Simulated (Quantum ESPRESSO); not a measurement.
## Collinear magnetic orders of CeS with Quantum ESPRESSO

A self-consistent run ends on one state, which hangs on the start. Several orders of CeS are started in Quantum ESPRESSO and their energies compared.

Method: PBE with U = 6 eV on Ce f (atomic projectors); plane waves with SSSP 1.3 efficiency PBE potentials, no spin-orbit coupling, in Quantum ESPRESSO 7.5.

## Step 1: Starting point

The structure is cubic, space group Fm-3m (No. 225). The conventional cell has a = 5.778 Å, b = 5.778 Å, c = 5.778 Å, α = 90.00°, β = 90.00°, γ = 90.00°. Nearest to Ce lie 6 S at 2.89 Å. Nearest to S lie 6 Ce at 2.89 Å. Farther neighbours and most contacts between anions are not listed.

The cell comes from the Crystallography Open Database.

## Step 2: Run 1, typed as ferro +

The signs are those of the starting moments on the seeded atoms, the atoms that are given a moment.

Input file pw.in:

```
&CONTROL
  calculation = 'scf'
  prefix = 'pwscf'
  outdir = './tmp'
  pseudo_dir = './pseudo'
  disk_io = 'nowf'
/
&SYSTEM
  ibrav = 0
  nat = 2
  ntyp = 2
  ecutwfc = 50
  ecutrho = 400
  nbnd = 16
  occupations = 'smearing'
  smearing = 'fd'
  degauss = 0.00367493
  nspin = 2
  starting_magnetization(1) = 0.0833
  starting_magnetization(2) = 0
/
&ELECTRONS
  conv_thr = 4d-09
  electron_maxstep = 150
  mixing_beta = 0.3
/
ATOMIC_SPECIES
Ce    140.1160 Ce.paw.z_12.atompaw.wentzcovitch.v1.2.upf
S      32.0600 s_pbe_v1.4.uspp.F.UPF
CELL_PARAMETERS bohr
   0.0000000000    5.4594187740    5.4594187740
   5.4594187740    0.0000000000    5.4594187740
   5.4594187740    5.4594187740    0.0000000000
ATOMIC_POSITIONS crystal
Ce      0.0000000000    0.0000000000    0.0000000000
S       0.5000000000    0.5000000000    0.5000000000
K_POINTS automatic
6 6 6 0 0 0
HUBBARD {atomic}
U Ce-4f 6.0000
```

Launch:

```bash
OMP_NUM_THREADS=1 mpirun -n 2 pw.x -nk 2 -in pw.in > pw.out
```

The program printed:

```text
Program PWSCF v.7.5 starts

     file Ce.paw.z_12.atompaw.wentzcovitch.v1.2.upf: wavefunction(s)  6S 0P 5D 0D 4F 0F renormalized
     Message from routine setup:
     using ibrav=0 with symmetry is DISCOURAGED, use correct ibrav instead

     K-points division:     npool     =       2
     Subspace diagonalization in iterative solution of the eigenvalue problem:

     G-vector sticks info
     --------------------
     sticks:   dense  smooth     PW     G-vecs:    dense   smooth      PW
     Sum        1639     823    253                43895    15593    2637

     Using Slab Decomposition

     bravais-lattice index     =            0
     lattice parameter (alat)  =       7.7208  a.u.
     unit-cell volume          =     325.4387 (a.u.)^3
     number of atoms/cell      =            2
     number of atomic types    =            2
     number of electrons       =        18.00
     number of Kohn-Sham states=           16
     kinetic-energy cutoff     =      50.0000  Ry
     charge density cutoff     =     400.0000  Ry
     scf convergence threshold =      4.0E-09
     mixing beta               =       0.3000
     number of iterations used =            8  plain     mixing
     Exchange-correlation=  SLA  PW   PBX  PBC
                           (   1   4   3   4   0   0   0)
     Hubbard projectors: atomic
     Hubbard parameters of DFT+U (Dudarev formulation) in eV:
     U(Ce-4f) =  6.0000

     Internal variables: lda_plus_u =T, lda_plus_u_kind = 0

     Internal variables: orbital_resolved =F, hub_pot_fix =F, apply_U = F

     celldm(1)=   7.720784  celldm(2)=   0.000000  celldm(3)=   0.000000
     celldm(4)=   0.000000  celldm(5)=   0.000000  celldm(6)=   0.000000

     crystal axes: (cart. coord. in units of alat)
               a(1) = (   0.000000   0.707107   0.707107 )
               a(2) = (   0.707107   0.000000   0.707107 )
               a(3) = (   0.707107   0.707107   0.000000 )

     reciprocal axes: (cart. coord. in units 2 pi/alat)
               b(1) = ( -0.707107  0.707107  0.707107 )
               b(2) = (  0.707107 -0.707107  0.707107 )
               b(3) = (  0.707107  0.707107 -0.707107 )

     PseudoPot. # 1 for Ce read from file:
     Ce.paw.z_12.atompaw.wentzcovitch.v1.2.upf
     Pseudo is Projector augmented-wave + core cor, Zval = 12.0
     Generated using ATOMPAW code
     Shape of augmentation charge: BESSEL
     Using radial grid of 1102 points,  8 beta functions with:
                l(1) =   0
                l(2) =   0
                l(3) =   1
                l(4) =   1
                l(5) =   2
                l(6) =   2
                l(7) =   3
                l(8) =   3
     Q(r) pseudized with 0 coefficients

     PseudoPot. # 2 for S  read from file:
     s_pbe_v1.4.uspp.F.UPF
     Pseudo is Ultrasoft + core correction, Zval =  6.0
     Generated by new atomic code, or converted to UPF format
     Using radial grid of  907 points,  6 beta functions with:
                l(1) =   0
                l(2) =   0
                l(3) =   1
                l(4) =   1
                l(5) =   2
                l(6) =   2
     Q(r) pseudized with  8 coefficients,  rinner =    1.300   1.300   1.300
                                                       1.300   1.300

     atomic species   valence    mass     pseudopotential
     Ce               12.00   140.11600     Ce( 1.00)
     S                 6.00    32.06000     S ( 1.00)

     Starting magnetic structure
     atomic species   magnetization
     Ce              0.083
     S               0.000

     48 Sym. Ops., with inversion, found

   Cartesian axes

     site n.     atom                  positions (alat units)
         1        Ce     tau(   1) = (   0.0000000   0.0000000   0.0000000  )
         2        S      tau(   2) = (   0.7071068   0.7071068   0.7071068  )

     number of k points=    16  Fermi-Dirac smearing, width (Ry)=  0.0037
                       cart. coord. in units 2pi/alat
        k(    1) = (   0.0000000   0.0000000   0.0000000), wk =   0.0046296
        k(    2) = (   0.1178511   0.1178511  -0.1178511), wk =   0.0370370
        k(    3) = (   0.2357023   0.2357023  -0.2357023), wk =   0.0370370
        k(    4) = (  -0.3535534  -0.3535534   0.3535534), wk =   0.0185185
        k(    5) = (   0.2357023   0.0000000  -0.0000000), wk =   0.0277778
        [... 11 further k-points ...]

     Dense  grid:    43895 G-vectors     FFT dimensions: (  50,  50,  50)

     Smooth grid:    15593 G-vectors     FFT dimensions: (  36,  36,  36)

     Generating pointlists ...
     new r_m :   0.2917 (alat units)  2.2520 (a.u.) for type    1
     new r_m :   0.2917 (alat units)  2.2520 (a.u.) for type    2

     Initial potential from superposition of free atoms

     starting charge      17.9930, renormalised to      18.0000

     STARTING HUBBARD OCCUPATIONS:

     =================== HUBBARD OCCUPATIONS ===================
     ------------------------ ATOM    1 ------------------------
     Tr[ns(  1)] (up, down, total) =   1.00000  0.00000  1.00000
     Atomic magnetic moment for atom   1 =   1.00000
     [... lines left out ...]
     Number of occupied Hubbard levels =    1.0000

     Atomic wfc used for Hubbard projectors are NOT orthogonalized

     Starting wfcs are   36 randomized atomic wfcs
     Checking if some PAW data can be deallocated...

     Self-consistent Calculation

     iteration #  1     ecut=    50.00 Ry     beta= 0.30
     Davidson diagonalization with overlap
     ethr =  1.00E-02,  avg # of iterations =  2.0

     =================== HUBBARD OCCUPATIONS ===================
     ------------------------ ATOM    1 ------------------------
     Tr[ns(  1)] (up, down, total) =   0.32572  0.08808  0.41380
     Atomic magnetic moment for atom   1 =   0.23765
     [... lines left out ...]
     Number of occupied Hubbard levels =    0.4138

     total energy              =    -506.13400984 Ry
     estimated scf accuracy    <       0.33174610 Ry

     total magnetization       =     0.52 Bohr mag/cell
     absolute magnetization    =     0.53 Bohr mag/cell

     iteration #  2     ecut=    50.00 Ry     beta= 0.30
     Davidson diagonalization with overlap
     ethr =  1.84E-03,  avg # of iterations =  2.3

     total energy              =    -506.18379578 Ry
     estimated scf accuracy    <       0.19972781 Ry

     total magnetization       =     1.26 Bohr mag/cell
     absolute magnetization    =     1.30 Bohr mag/cell

     iteration #  3     ecut=    50.00 Ry     beta= 0.30
     Davidson diagonalization with overlap
     ethr =  1.11E-03,  avg # of iterations =  1.6

     negative rho (up, down):  0.000E+00 1.814E-06

     total energy              =    -506.20908872 Ry
     estimated scf accuracy    <       0.02898330 Ry

     total magnetization       =     0.79 Bohr mag/cell
     absolute magnetization    =     0.81 Bohr mag/cell

     [... further iterations left out ...]

     iteration # 20     ecut=    50.00 Ry     beta= 0.30
     Davidson diagonalization with overlap
     ethr =  7.54E-10,  avg # of iterations =  3.2

     negative rho (up, down):  0.000E+00 4.044E-03

     total energy              =    -506.24106837 Ry
     estimated scf accuracy    <       0.00000016 Ry

     total magnetization       =     1.07 Bohr mag/cell
     absolute magnetization    =     1.13 Bohr mag/cell

     iteration # 21     ecut=    50.00 Ry     beta= 0.30
     Davidson diagonalization with overlap
     ethr =  7.54E-10,  avg # of iterations =  2.3

     negative rho (up, down):  0.000E+00 4.048E-03

     total energy              =    -506.24106844 Ry
     estimated scf accuracy    <       0.00000005 Ry

     total magnetization       =     1.07 Bohr mag/cell
     absolute magnetization    =     1.13 Bohr mag/cell

     iteration # 22     ecut=    50.00 Ry     beta= 0.30
     Davidson diagonalization with overlap
     ethr =  2.75E-10,  avg # of iterations =  1.2

     negative rho (up, down):  0.000E+00 4.046E-03

     total energy              =    -506.24106843 Ry
     estimated scf accuracy    <       0.00000003 Ry

     total magnetization       =     1.07 Bohr mag/cell
     absolute magnetization    =     1.13 Bohr mag/cell

     iteration # 23     ecut=    50.00 Ry     beta= 0.30
     Davidson diagonalization with overlap
     ethr =  1.76E-10,  avg # of iterations =  1.5

     negative rho (up, down):  0.000E+00 4.046E-03

     Magnetic moment per site  (integrated on atomic sphere of radius R)
     atom   1 (R=0.292)  charge=  8.8719  magn=  0.9434
     atom   2 (R=0.292)  charge=  5.4194  magn= -0.0267

     End of self-consistent calculation

     =================== HUBBARD OCCUPATIONS ===================
     ------------------------ ATOM    1 ------------------------
     Tr[ns(  1)] (up, down, total) =   1.06711  0.07404  1.14115
     Atomic magnetic moment for atom   1 =   0.99307
     [... lines left out ...]
     Number of occupied Hubbard levels =    1.1412

     [... lines left out ...]
     the Fermi energy is    12.4881 ev

!    total energy              =    -506.24106844 Ry
     estimated scf accuracy    <          3.0E-09 Ry
     smearing contrib. (-TS)   =      -0.00352504 Ry
     internal energy E=F+TS    =    -506.23754339 Ry

     The total energy is F=E-TS. E is the sum of the following terms:
     one-electron contribution =      -1.23529198 Ry
     hartree contribution      =      11.94090503 Ry
     xc contribution           =     -22.32593597 Ry
     ewald contribution        =     -89.95432934 Ry
     Hubbard energy            =       0.17216712 Ry
     one-center paw contrib.   =    -404.83505827 Ry

     total magnetization       =     1.07 Bohr mag/cell
     absolute magnetization    =     1.13 Bohr mag/cell

     convergence has been achieved in  23 iterations

=------------------------------------------------------------------------------=
   JOB DONE.
=------------------------------------------------------------------------------=
```

Wall time 57 s (2 MPI ranks of Arm Neoverse V2, shared host); peak memory 0.59 GiB; 1.9 min of CPU time.

Spin moment in the atom's sphere by atom:

```tsv
atom	spin moment in the atom's sphere (μB)
Ce1	0.943
S2	-0.027
```

This step gave:

| Item | Value |
| --- | --- |
| smearing term TS | 0.04796 eV |
| magnetization | 1.069 μB |
| absolute magnetization | 1.132 μB |
| final state | ferromagnetic |

Spin density in the ac plane of the conventional cell at fractional y = 0.000, with atoms of Ce and S within 0.2 Å of it.

Ten even steps from '0' (0.0 e/Å³) to '9' (1.2 e/Å³), each cell a mean:
```
8310000000000025
3000000000000002
0000000000000000
0000000000000000
0000000000000000
0000000110000000
0000000351000000
0000003895100000
0000002583100000
0000000230000000
0000000000000000
0000000000000000
0000000000000000
1000000000000001
5100000000000003
9510000000000038
```
Columns run along a (5.8 Å), rows up along c (5.8 Å), edges of the conventional cell, whose origin can differ from the input's. Atoms in or near the plane, at fractional coordinates: Ce at (0.00, 0.00), Ce at (0.50, 0.50), S at (0.50, 0.00), S at (0.00, 0.50).

Valence density in the ac plane of the conventional cell at fractional y = 0.000, with atoms of Ce and S within 0.2 Å of it. It is the smooth field of the valence electrons, not physical close to the nuclei.

Ten even steps from '_' (0.1 e/Å³) to '@' (2.1 e/Å³), each cell a mean:
```
##@@**..__::==----==--..__--%%%%
@@##--____..--====--::____..++%%
==::________..::::..________..--
..______________________________
....__________......__________..
--::..______--**##==..______::--
--==::..__::##@@@@%%==..__..--==
==----....==@@##++@@##..__::==--
--==--..__--%%%%##@@**..__::==--
==--::____..++%%@@##--____..--==
::..________..--==::________..::
________________..______________
....__________......__________..
##==..______::----::..______--**
@@%%==..__..--==--==::..__::##@@
++@@##..__::==--==----....==@@##
```
Columns run along a (5.8 Å), rows up along c (5.8 Å), edges of the conventional cell, whose origin can differ from the input's. Atoms in or near the plane, at fractional coordinates: Ce at (0.00, 0.00), Ce at (0.50, 0.50), S at (0.50, 0.00), S at (0.00, 0.50).

(Continued in part 2 of 3.)

[Logs and program files are shortened in this print: banners, set-up blocks, solver, clock and traceback lines can be left out without a mark of their own.]

[Logs are printed without paths, hosts, clocks, repeated set-up lines and the standing remarks that a program may print on its own settings, such as how far it seeks lower states.]

[Hosts, paths, dates, database ids (printed as entryN), source tags and the programs' standing remarks are cut or masked in the printed files.]

[Where a cell is said to come from a database of computed structures, the database is the Materials Project.]
